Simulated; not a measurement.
# MgF2 (P4_2/mnm): V_Mg, q = +1, part 2 of 2

One charge state (+1) of a vacancy in MgF2 (P4_2/mnm), run in a cell of 72 host atoms with 1 Mg taken out.

Plane-wave PAW DFT, PBEsol and r2SCAN; relaxation and single points of a defect supercell at fixed charge in a uniform background.

So far: The structure; Relaxation, PBEsol.

## 2. Relaxation, PBEsol (continued)

Level of this step: plane-wave PAW DFT, PBEsol; relaxation of all atoms of a defect supercell at fixed charge in a uniform background; PAW set soft_1.

Step by step:

| step | energy less that of the first step (eV) | largest force component (eV/Å) |
| --- | --- | --- |
| 1 | 0.0000 | 0.7625 |
| 2 | -0.4031 | 0.6465 |
| 3 | -0.7896 | 0.0436 |
| 4 | -0.7826 | 0.0588 |
| 5 | -0.7909 | 0.0354 |
| 6 | -0.7933 | 0.0051 |

Relaxation step 4 was tried and not accepted.

The atoms that moved most (Å, from the sites as typed, ahead of the random displacement, the mean shift of all atoms taken out):

| atom | dx | dy | dz | length |
| --- | --- | --- | --- | --- |
| F54 | 0.050 | -0.114 | 0.177 | 0.216 |
| F48 | 0.076 | -0.068 | -0.176 | 0.204 |
| F28 | -0.046 | 0.073 | -0.144 | 0.168 |
| F34 | -0.073 | 0.057 | 0.136 | 0.165 |
| F39 | 0.042 | -0.029 | 0.010 | 0.052 |
| F21 | -0.030 | 0.038 | 0.009 | 0.049 |
| Mg49 | 0.037 | -0.030 | -0.004 | 0.048 |
| F53 | 0.030 | -0.034 | 0.008 | 0.046 |

The largest force component ends at 0.0051 eV/Å, within the tolerance of 0.02 eV/Å. The energy fell by 0.79 eV, counted from the randomly displaced start.

Neighbours of the ideal centre at the end:

| atom | distance (Å) |
| --- | --- |
| F70 | 1.992 |
| F15 | 2.012 |
| F28 | 2.166 |
| F34 | 2.170 |
| F48 | 2.199 |
| F54 | 2.214 |
| Mg56 | 3.045 |
| Mg62 | 3.046 |

## 3. Single point on the relaxed structure

Defect states can disperse in a cell of this size, so the energy is taken again at a 2×2×2 shifted mesh, on the relaxed structure. This run also reports how far each state near the gap is spread, and the spin density at the nuclei.

The sampling is now a 2×2×2 shifted mesh.

The input, qp1_M1.point/input.yaml:

```yaml
crystal:
  checkpoint: "../qp1_M1.relax_smeared.run"
  host: checkpoint
total_charge: 1
basis:
  ecutwfc: 420
  xc_grid: 2
hamiltonian:
  xc: pbesol
  pseudopotentials: { kind: paw, paw: { folder: soft_1 }, xc_functional: pbe }
kpoints:
  mp_grid: { grid: [2, 2, 2], shift: [0.5, 0.5, 0.5] }
magnetization:
  spin_polarized: true
  initial_magnetization: 1
  spin_locking: { lock_magnetization: hard }
scf:
  occupations: { method: fermi_dirac, width: 0.01 }
  max_iter: 80
output:
  forces: true
  eigenvalues: true
  charged_corrections:
    epsilon: [2.03, 2.03, 2.06]
    static_epsilon: [5.73, 5.73, 4.84]
    defect_position: [0.5, 0.5, 0.666667]
  eigenstates: { localisation: true }
  populations: true
  efg: {}
checkpoint:
  read: "../qp1_M1.relax_smeared.run"
  write: "../qp1_M1.point.run"
  compress: false
  write_wavefunctions: false
  write_every: 100000
```

Run with:

```console
$ dft run input.yaml --threads 4 --pin off --max-ram 15073MiB --backend cpu --events-out ev --progress --plain --runs-dir out
```

Numbers of over 12 decimals in the logs are rounded to 6 here.

What it wrote:

```text
[...]
crystal.checkpoint: the structure is that of <dir>, a `relax` run, at its step 6: its result, under pbesol at a charge of 1 e; 71 atoms read, 0 with a starting moment; crystal.structure_sha256 for this input is
[...]
Crystal: 71 atoms, lattice volume = 791.292 Å³
Basis set: ecut = 420 eV, 15483 PW (Γ), exchange–correlation on 128×128×128 points (8 copies of the dense FFT grid, shifted against one another)
Bands: 354, of which v1, the nominal top of the filled ones, is band 283 counted from 1 (282 counted from 0)
Symmetry: 1 space group operations
[...]
k-points: 4 of 8 (time reversal used)
[...]
Stability of the state it starts from, as read at its close in the collinear treatment: not read negative (Ritz values of 1 − χ₀K, real part plus size of imaginary part, from 0.36 to 0.41, by its mixing steps under no symmetry); [...]
Starting moments: Σ|m| = 1 μB on 71 of 71 sites; this step starts from the density that it was given
[...]
iter 1 solved again at ethr=4.48e-6 eV; its pass at ethr=3.10e-3 eV (dr2=2.53e-2 eV) is discarded
[...]
SCF iter  30: F=-82507.234601 eV  HF=-82507.234601 eV  |F-HF|=2.11e-9  |Δ(HF+E_count)|=  4.51e-10  Δρ=7.80e-7 (↑3.32e-7 ↓7.80e-7)  dr2=3.46e-9  dr2_m=1.64e-9  M=1.000 μB ∫|m|=2.302 μB  ethr=4.14e-12  ⟨swp⟩=2.5  Hψ=4728  notcnv=0
SCF 1 converged in 30 iterations: F = -82507.234601 eV  dr2 = 3.46e-9
[...]
SCF converged after 30 iterations
[...]
Magnetization: 1.0000 μB (283.0000 up, 282.0000 down)
Absolute magnetization: 2.3074 μB (∫|ρ↑−ρ↓|, with the PAW one-centre terms)
[...]
Per-site moments (μB) at R_I (Å): [(7.532347561277883e-5, 0.820937), (0.000117891, 0.821384), (-0.024837, 0.823046), [... 68 left out ...]
Free energy (F): -82507.234601 eV
[...]
Internal energy: -82507.228984 eV  (E = F + TS)
E sigma→0 (E₀):  -82507.231792 eV
Entropy (-TS):   -0.005617 eV (-0.079 meV/atom)
Fermi energy:    1.728075 (↑ 1.687120, ↓ 1.747178) eV
[...]
--- Forces (eV/Å), atoms counted from 1 ---
  atom   1  Mg     0.00208747     0.00093077    -0.00101657
  atom   2  Mg    -0.00640859     0.00174216     0.00890887
  [... 12 atoms left out ...]
  atom  15  F      0.00631205     0.00430464     0.00313699
  [... 12 atoms left out ...]
  atom  28  F     -0.00608641    -0.00752480    -0.00001422
  [... 4 atoms left out ...]
  atom  33  F     -0.00232591     0.00288209     0.00248382
  atom  34  F      0.01258825     0.01903975    -0.00452910
  [... 13 atoms left out ...]
  atom  48  F      0.00073931     0.00007448    -0.00052631
  [... 2 atoms left out ...]
  atom  51  F     -0.00287455    -0.00381830     0.00450329
  [... 2 atoms left out ...]
  atom  54  F      0.01631655     0.01487440    -0.00458427
  [... 1 atom left out ...]
  atom  56  Mg    -0.00851630    -0.00981747     0.00502368
  [... 5 atoms left out ...]
  atom  62  Mg     0.00135620     0.00389402    -0.00791197
  [... 7 atoms left out ...]
  atom  70  F      0.01389732     0.01002150     0.00347689
  [... 1 atom left out ...]
  max |Σ_I F_I| component: 1.06e-5 eV/Å
--- PAW observables at the nuclei: V_zz in 10²¹ V/m², potentials from the cell's mean, atoms counted from 1 ---
  [... 28 lines on atoms farther from the defect left out ...]
  atom  15  F  V_zz =   +12.311536   η = 0.2744   by run symmetry: allowed
            electrostatic potential = -734.998272 V   contact ρ = 3117.951649 e/Å³   contact ρ_s (e/Å³): all electrons +0.045980, valence +0.550059
  [... 24 lines on atoms farther from the defect left out ...]
  atom  28  F  V_zz =    +3.117780   η = 0.4976   by run symmetry: allowed
[...]
atom  33  F  V_zz =    -3.740721   η = 0.5267   by run symmetry: allowed
[...]
atom  34  F  V_zz =    +4.804184   η = 0.4994   by run symmetry: allowed
[...]
atom  48  F  V_zz =    +5.938819   η = 0.5013   by run symmetry: allowed
[...]
atom  51  F  V_zz =    -3.428841   η = 0.5503   by run symmetry: allowed
[...]
atom  54  F  V_zz =   +10.082456   η = 0.7078   by run symmetry: allowed
[...]
atom  56  Mg V_zz =    -0.279870   η = 0.8375   by run symmetry: allowed
[...]
atom  62  Mg V_zz =    -0.343195   η = 0.6322   by run symmetry: allowed
[...]
atom  70  F  V_zz =   +11.651749   η = 0.2496   by run symmetry: allowed
[...]
F Makov-Payne    = n/a  (the rows are of the electrons' constant alone; dft place-levels tells what screens the charge)
[...]
--- Band table (eV; the first three rows and the last of 8) ---
[...]
[... further k-points left out ...]
--- Löwdin populations: 71 sites ---
  site symbol       q [e]    m [muB]
     0     Mg      8.3411     0.0002
     1     Mg      8.3410     0.0002
  [... 12 atoms left out ...]
    14      F      7.5379     0.2959
  [... 12 atoms left out ...]
    27      F      7.5688     0.2706
  [... 4 atoms left out ...]
    32      F      7.7538     0.0135
    33      F      7.5805     0.2523
  [... 13 atoms left out ...]
    47      F      7.5806     0.2138
  [... 2 atoms left out ...]
    50      F      7.7482    -0.0284
  [... 2 atoms left out ...]
    53      F      7.5688    -0.2533
  [... 1 atom left out ...]
    55     Mg      8.3353     0.0001
  [... 5 atoms left out ...]
    61     Mg      8.3355    -0.0018
  [... 7 atoms left out ...]
    69      F      7.5398     0.2740
  [... 1 atom left out ...]
  spilling = 0.004009 (of n_electrons = 565.000000)
```

The job ended after 6.3 min (4 threads of Arm Neoverse V1, shared host; peak memory 5.2 GiB; 24 min of CPU time).

Under PBEsol at a 2×2×2 shifted mesh the largest force component on this structure is 0.02 eV/Å.

From eigenstates.tsv, first k-point; energies on the run's zero. The participation number counts the atoms that a state is spread over, of 71; bands count from 0.

| spin | band | energy (eV) | occupation | participation | largest share on | share |
| --- | --- | --- | --- | --- | --- | --- |
| down | 276 | 1.539 | 1.00 | 17.0 | F15 | 0.13 |
| down | 277 | 1.597 | 1.00 | 15.9 | F34 | 0.17 |
| down | 278 | 1.624 | 1.00 | 8.7 | F28 | 0.27 |
| down | 279 | 1.646 | 1.00 | 9.6 | F28 | 0.25 |
| down | 280 | 1.693 | 1.00 | 7.9 | F34 | 0.25 |
| down | 281 | 1.716 | 0.96 | 7.2 | F34 | 0.28 |
| down | 282 | 1.781 | 0.03 | 8.0 | F70 | 0.23 |
| down | 283 | 1.825 | 0.00 | 13.5 | F34 | 0.16 |
| down | 284 | 9.505 | 0.00 | 68.5 | F24 | 0.02 |
| down | 285 | 10.675 | 0.00 | 55.0 | F39 | 0.03 |
| down | 286 | 10.749 | 0.00 | 53.5 | F3 | 0.03 |
| up | 277 | 1.444 | 1.00 | 25.1 | F34 | 0.12 |
| up | 278 | 1.460 | 1.00 | 37.3 | F48 | 0.05 |
| up | 279 | 1.482 | 1.00 | 31.6 | F22 | 0.08 |
| up | 280 | 1.524 | 1.00 | 16.6 | F48 | 0.19 |
| up | 281 | 1.601 | 1.00 | 6.7 | F54 | 0.37 |
| up | 282 | 1.627 | 1.00 | 4.4 | F54 | 0.46 |
| up | 283 | 1.739 | 0.01 | 11.7 | F54 | 0.26 |
| up | 284 | 9.499 | 0.00 | 68.6 | F24 | 0.02 |
| up | 285 | 10.665 | 0.00 | 55.0 | F27 | 0.02 |
| up | 286 | 10.744 | 0.00 | 53.5 | F65 | 0.03 |
| up | 287 | 10.847 | 0.00 | 54.0 | F11 | 0.04 |

Valence electrons by atom (Löwdin), nearest atoms first, with the excess over far atoms of the same element, which can also hold differences between inequivalent host sites (the log counts sites from 0):

| atom | distance from the centre (Å) | electrons | excess |
| --- | --- | --- | --- |
| F70 | 1.99 | 7.540 | -0.212 |
| F15 | 2.01 | 7.538 | -0.214 |
| F28 | 2.17 | 7.569 | -0.183 |
| F34 | 2.17 | 7.580 | -0.171 |
| F48 | 2.20 | 7.581 | -0.171 |
| F54 | 2.21 | 7.569 | -0.183 |
| Mg56 | 3.05 | 8.335 | -0.006 |
| Mg62 | 3.05 | 8.335 | -0.006 |

The largest moments in the atoms' spheres: F15 0.27, F70 0.25, F28 0.25, F34 0.23, F54 -0.23, F48 0.19 μB.

## 4. Single point, r2SCAN

r2SCAN on the same structure is run to see how far the result rests on the functional, though not on the errors that semilocal functionals share; the sampling changes too, to one point at (¼, ¼, ¼), so differences hold both changes. This run also reports how far each state near the gap is spread, and the spin density at the nuclei.

The sampling is now one point at (¼, ¼, ¼).

The input, qp1_M1.r2scan/input.yaml:

```yaml
crystal:
  checkpoint: "../qp1_M1.relax_smeared.run"
  host: checkpoint
total_charge: 1
basis:
  ecutwfc: 500
  xc_grid: 2
hamiltonian:
  xc: r2scan
  pseudopotentials: { kind: paw, paw: { folder: soft_1 } }
kpoints:
  mp_grid: { grid: [1, 1, 1], shift: [0.25, 0.25, 0.25] }
magnetization:
  spin_polarized: true
  initial_magnetization: 1
  spin_locking: { lock_magnetization: hard }
scf:
  occupations: { method: fermi_dirac, width: 0.01 }
  max_iter: 80
output:
  forces: true
  eigenvalues: true
  charged_corrections:
    epsilon: [2.03, 2.03, 2.06]
    static_epsilon: [5.73, 5.73, 4.84]
    defect_position: [0.5, 0.5, 0.666667]
  eigenstates: { localisation: true }
  populations: true
  efg: {}
checkpoint:
  write: "../qp1_M1.r2scan.run"
  compress: false
  write_wavefunctions: false
  write_every: 100000
```

What it wrote:

```text
[...]
Warning: This run holds its total moment fixed (magnetization.spin_locking.lock_magnetization: hard) and mixes its density by anderson or broyden (scf.mixing.algorithm, typed or taken by auto). [...]
[...]
Crystal: 71 atoms, lattice volume = 791.292 Å³
Basis set: ecut = 500 eV, 20053 PW (Γ), exchange–correlation on 144×144×144 points (8 copies of the dense FFT grid, shifted against one another)
Bands: 354, of which v1, the nominal top of the filled ones, is band 283 counted from 1 (282 counted from 0)
Symmetry: 1 space group operations
[...]
k-points: 1
[...]
Starting moments: Σ|m| = 1.44416 μB on 6 of 71 sites
[...]
atom  70  F  V_zz =   +15.998943   η = 0.2658   by run symmetry: allowed
[...]
--- Band table (eV) ---
[...]
--- Löwdin populations: 71 sites ---
  site symbol       q [e]    m [muB]
     0     Mg      8.3139    -0.0005
     1     Mg      8.3139    -0.0003
[...]
14      F      7.5264     0.3436
[...]
27      F      7.5668     0.2941
[...]
32      F      7.7821     0.0167
    33      F      7.5661     0.2795
[...]
47      F      7.5668     0.2957
  [... 2 atoms left out ...]
    50      F      7.7766     0.0013
  [... 2 atoms left out ...]
    53      F      7.5545    -0.3095
  [... 1 atom left out ...]
    55     Mg      8.3088    -0.0001
  [... 5 atoms left out ...]
    61     Mg      8.3090    -0.0028
  [... 7 atoms left out ...]
    69      F      7.5214    -0.3434
  [... 1 atom left out ...]
  spilling = 0.003523 (of n_electrons = 565.000000)
[key lines of the parts left out:]
SCF converged after 61 iterations
Magnetization: 1.0000 μB (283.0000 up, 282.0000 down)
Free energy (F): -83299.078381 eV
Fermi energy:    1.196934 (↑ 1.216115, ↓ 1.196776) eV
```

It took 28 min on 4 threads; peak memory 4.6 GiB; 1.8 h of CPU time.

Under r2SCAN at one point at (¼, ¼, ¼) the largest force component on this structure is 0.26 eV/Å, so it isn't at rest in these settings.

The largest moments in the atoms' spheres: F15 0.32, F70 -0.32, F54 -0.29, F28 0.27, F48 0.27, F34 0.26 μB.

From the caveats of place-levels on the PBEsol run of this state at a 2×2×2 shifted mesh, each cut to its opening words:

- charge +1 (1 μB): it parts from the run at its places by a charge that spreads by about 3 Å along one vector (1.6 Å or more is wide), by its potential at epsilon [2.03, 2.03, [...]
- charge +1 (1 μB): its moments are held at its close (magnetization.spin_locking), by a field of 0.030 eV a Bohr magneton, and its energy and levels are of the state that this [...]

## 5. Results

```json
{
 "charge": "+1",
 "total moment": "1.00 μB, locked in the input",
 "energy over the lowest state of this charge, uncorrected": "0.02 eV",
 "energy gained in the first finished relaxation of this state as set up": "0.79 eV, from the randomly displaced start",
 "largest displacement from the ideal sites (PBEsol)": "0.22 Å",
 "atoms nearest to the centre (PBEsol)": "F 1.99, F 2.01, F 2.17, F 2.17, F 2.20, F 2.21 Å",
 "states at the filling edge (PBEsol, 2×2×2 shifted mesh)": "filled in part",
 "largest moment in an atom's sphere (PBEsol, 2×2×2 shifted mesh)": "0.27 μB on F15; 2 others come within a tenth of that",
 "states at the filling edge (r2SCAN, one point at (¼, ¼, ¼))": "filled in part",
 "largest moment in an atom's sphere (r2SCAN, one point at (¼, ¼, ¼))": "0.32 μB on F15; 1 other comes within a tenth of that"
}
```

At charge +1 the cell relaxes by 0.79 eV from its start (a figure that depends in part on that start) in its first finished relaxation; after the last one (PBEsol) atoms stand up to 0.22 Å from the ideal sites. place-levels (PBEsol) holds charge +1 at 3 μB (lowest) and 1 μB (0.02 eV over the lowest), and puts (+1/0) at 0.00 eV (with band filling) above the valence top, with a gap of 6.89 eV. Another run of this charge, with another spin or start, lies 0.02 eV lower under PBEsol at a 2×2×2 shifted mesh, a margin that sampling or further relaxation can turn. The energy fell by 0.793 eV from the randomly displaced start; against the sites as typed, F54 ends farthest off, by 0.22 Å, once the mean shift is taken out. Under PBEsol at a 2×2×2 shifted mesh, some levels at the filling edge are filled in part, under a smearing of 0.01 eV. Under r2SCAN at one point at (¼, ¼, ¼), some levels at the filling edge are filled in part, under a smearing of 0.01 eV. Fixed occupations did not converge here, and a width of 0.01 eV did. Limits (PBEsol results): PBEsol makes the gap too small and tends to spread out bound carriers.

[Logs are printed without paths, hosts, clocks, repeated set-up lines and the standing remarks that a program may print on its own settings, such as how far it seeks lower states.]

[Hosts, paths, dates, database ids (printed as entryN), source tags and the programs' standing remarks are cut or masked in the printed files.]

[A defect's name tells the site on which it was built; relaxed atoms can leave that site.]

[For some hosts the program warned that the k-mesh of the response run may be too coarse for force constants and the static dielectric constant; such warnings are not shown here.]
